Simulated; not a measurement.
# Where Al_i (6-fold void) puts its levels in the gap of AlGaN2 (P3m1), part 2 of 2

Charge states of Al_i (6-fold void) in AlGaN2 (P3m1), set against the band edges. Model: a cell of 72 host atoms with 1 Al put in.

Place-levels on PBEsol runs: charge-transition levels and formation energies with image-charge correction and potential alignment at the atomic sites.

So far: Set-up; The runs of each charge state; Levels against the band edges, PBEsol.

**3. Levels against the band edges, PBEsol (continued)**

Chemical potentials of the elements' reference phases, run alike. Formation energies (elemental references), with the Fermi level at the valence top and at the conduction bottom (gap 2.82 eV):

| charge | at valence top (eV) | at conduction bottom (eV) | correction included (eV) |
| --- | --- | --- | --- |
| +3 | 0.74 | 9.18 | 2.61 |
| +2 | 2.78 | 8.41 | 1.31 |
| +1 | 4.83 | 7.64 | 0.43 |
| 0 | 8.03 | 8.03 | -0.18 |

```tsv
Fermi level (eV)	lowest formation energy (eV)
0.00	0.74
0.26	1.50
0.51	2.27
0.77	3.04
1.02	3.81
1.28	4.57
1.54	5.35
1.79	6.11
2.05	6.87
2.30	7.13
2.56	7.39
2.82	7.64
```

**4. The same at the relaxations' own k-points**

The relaxations' own energies give the levels at their sampling, for comparison.

levels.relax_mesh.yaml reads:

```yaml
host:
  run: host.relax.run
  levels_from: { run: edges.relax.run }
states: [q0_M1.relax.run, qp1.relax.run, qp2_M1.relax.run, qp3.relax.run]
chemical_potentials:
  Al:
    energy: -524.553864
    dataset: <sha256 of the dataset>
```

Started as:

```console
$ dft place-levels levels.relax_mesh.yaml -- --threads 4 --pin off --max-ram 7536MiB
```

The program printed:

```text
[...]
formation energy of charge +3: +0.718 eV with the Fermi level at the valence edge
formation energy of charge +2: +2.821 eV with the Fermi level at the valence edge
formation energy of charge +1: +4.908 eV with the Fermi level at the valence edge
formation energy of charge 0: +8.143 eV with the Fermi level at the valence edge
  edges by pbesol of host.levels_from (edges.relax.run), its mesh sampled to repeats of 30.58 Å (the valence edge +0.271 eV and the conduction edge -1.335 eV from those of the host's own run), gap 2.815 eV; the host is sampled to repeats of 13.89 Å
[... the lines on each state left out ...]
```

Wall time 0.19 s (4 threads of Arm Neoverse V1, shared host).

Levels between neighbouring charges, in eV above the valence top:

|  | gap (eV) | (+3/+2) | (+2/+1) | (+1/0) |
| --- | --- | --- | --- | --- |
| one point at (¼, ¼, ¼) | 2.82 | 2.10 | 2.09 | 3.24 |
| a 2×2×2 shifted mesh | 2.82 | 2.05 | 2.04 | 3.21 |

Going from one point at (¼, ¼, ¼) to a 2×2×2 shifted mesh moves the levels that carry no band-filling term by up to 0.06 eV and formation energies against the elements by up to 0.11 eV; band-filling terms, which differ between samplings, are in these energies.

**5. Levels against the band edges, r2SCAN**

r2SCAN on the same structure is run to see how far the result rests on the functional, though not on the errors that semilocal functionals share; the sampling changes too, to one point at (¼, ¼, ¼), so differences hold both changes.

qp1.r2scan/input.yaml reads:

```yaml
crystal:
  checkpoint: "../qp1.relax.run"
  host: checkpoint
total_charge: 1
basis:
  ecutwfc: 500
  xc_grid: 2
hamiltonian:
  xc: r2scan
kpoints:
  mp_grid: { grid: [1, 1, 1], shift: [0.25, 0.25, 0.25] }
scf:
  occupations: { method: fermi_dirac, width: 0.01 }
  max_iter: 60
output:
  forces: true
  eigenvalues: true
  charged_corrections:
    epsilon: [5.11, 5.11, 5.28]
    static_epsilon: [9.11, 9.11, 10.27]
    defect_position: [0.111111, 0.222222, 0.152244]
  eigenstates: { localisation: true }
  populations: true
  band_densities: [{ bands: [v1, v1] }, { bands: [c1, c1] }]
  write_density: true
  write_potential: true
  volumetric_format: npy
checkpoint:
  write: "../qp1.r2scan.run"
  compress: false
  write_wavefunctions: false
  write_every: 100000
```

Run time: 40 s. Hardware: 4 threads; peak memory 2 GiB; 2.6 min of CPU time.

levels.r2scan.yaml reads:

```yaml
host:
  run: host.r2scan.run
states: [q0_M1.r2scan.run, qp1.r2scan.run, qp2_M1.r2scan.run, qp3.r2scan.run]
geometry_from:
  q0_M1.r2scan.run: q0_M1.relax.run
  qp1.r2scan.run: qp1.relax.run
  qp2_M1.r2scan.run: qp2_M1.relax.run
  qp3.r2scan.run: qp3.relax.run
  host.r2scan.run: host.relax.run
chemical_potentials:
  Al:
    energy: -540.416008
    dataset: <sha256 of the dataset>
```

Started as:

```console
$ dft place-levels levels.r2scan.yaml -- --threads 4 --pin off --max-ram 7536MiB
```

The program printed:

```text
Error: geometry_from (host.relax.run): name the neutral relaxation on whose last places the host stands, to 0.0002 Å
```

Wall time 0.05 s (4 threads).

The input was rejected at the start.

The program's message: “Error: geometry_from (host.relax.run): name the neutral relaxation on whose last places the host stands, to 0.0002 Å”

**6. Summary of results**

```yaml
gap_of_the_host: 2.82 eV (PBEsol)
level_plus_3_plus_2: 2.05 eV above the valence top, not a change between lowest states
level_plus_2_plus_1: 2.04 eV above the valence top, not a change between lowest states
level_plus_1_over_0: 3.21 eV above the valence top, past the conduction bottom (3.38 eV above the valence top without the band-filling term)
level_plus_3_plus_1: 2.04 eV above the valence top
lowest_of_the_charges_placed_just_above_the_valence_top_0p02_ev: +3
lowest_of_the_charges_placed_just_below_the_conduction_bottom_0p02_ev: +1
lowest_formation_energy_at_mid_gap_of_the_charges_run_elemental_references: 4.96 eV
```

**Reading.** Of the charges placed (0, +1, +2 and +3), the lowest changes at 2.04 eV (+3/+1) above the valence top, in a gap of 2.82 eV. (+3/+1) lies nearer to a band edge than the share of the finite-size correction in it (1.09 eV), and that correction holds for a localised charge alone. (+3/+1) passes over charge +2, which lies 0.00 eV above the two there; a lower structure or spin state of it, if missed, would change that. Charges above +3 and below 0 were not placed, so these runs say nothing of levels that involve them. States placed: +3 at 0 μB; +2 at 1 μB; +1 at 0 μB; 0 at 1 μB. Other spin states or structures, where not listed, weren't placed. The program finds carriers beyond a band edge of the host and adds a band-filling term at charge 0 (-0.18 eV); steps to such a charge show no bound level, and a defect level inside a band would be read the same way. Corrections reach 2.6 eV, so the cell is small for these charges and their levels are rough. Going from one point at (¼, ¼, ¼) to a 2×2×2 shifted mesh moves the levels that carry no band-filling term by up to 0.06 eV and formation energies against the elements by up to 0.11 eV; band-filling terms, which differ between samplings, are in these energies. The program doubts the alignment of potentials for at least one state, a sign that the cell is small. Keep in mind: PBEsol makes the gap too small and tends to spread out bound carriers; where a gas molecule sets a chemical potential or the host's formation energy, its binding is uncorrected; force components of up to 0.10 eV/Å remain in a run at the final settings.

[Logs are printed without paths, hosts, clocks, repeated set-up lines and the standing remarks that a program may print on its own settings, such as how far it seeks lower states.]

[Hosts, paths, dates, database ids (printed as entryN), source tags and the programs' standing remarks are cut or masked in the printed files.]

[Where a table of states has a column of steps, it counts the stored structures, which are thinned; the runs took as many ionic steps or more.]

[A defect's name tells the site on which it was built; relaxed atoms can leave that site.]

[For some hosts the program warned that the k-mesh of the response run may be too coarse for force constants and the static dielectric constant; such warnings are not shown here.]
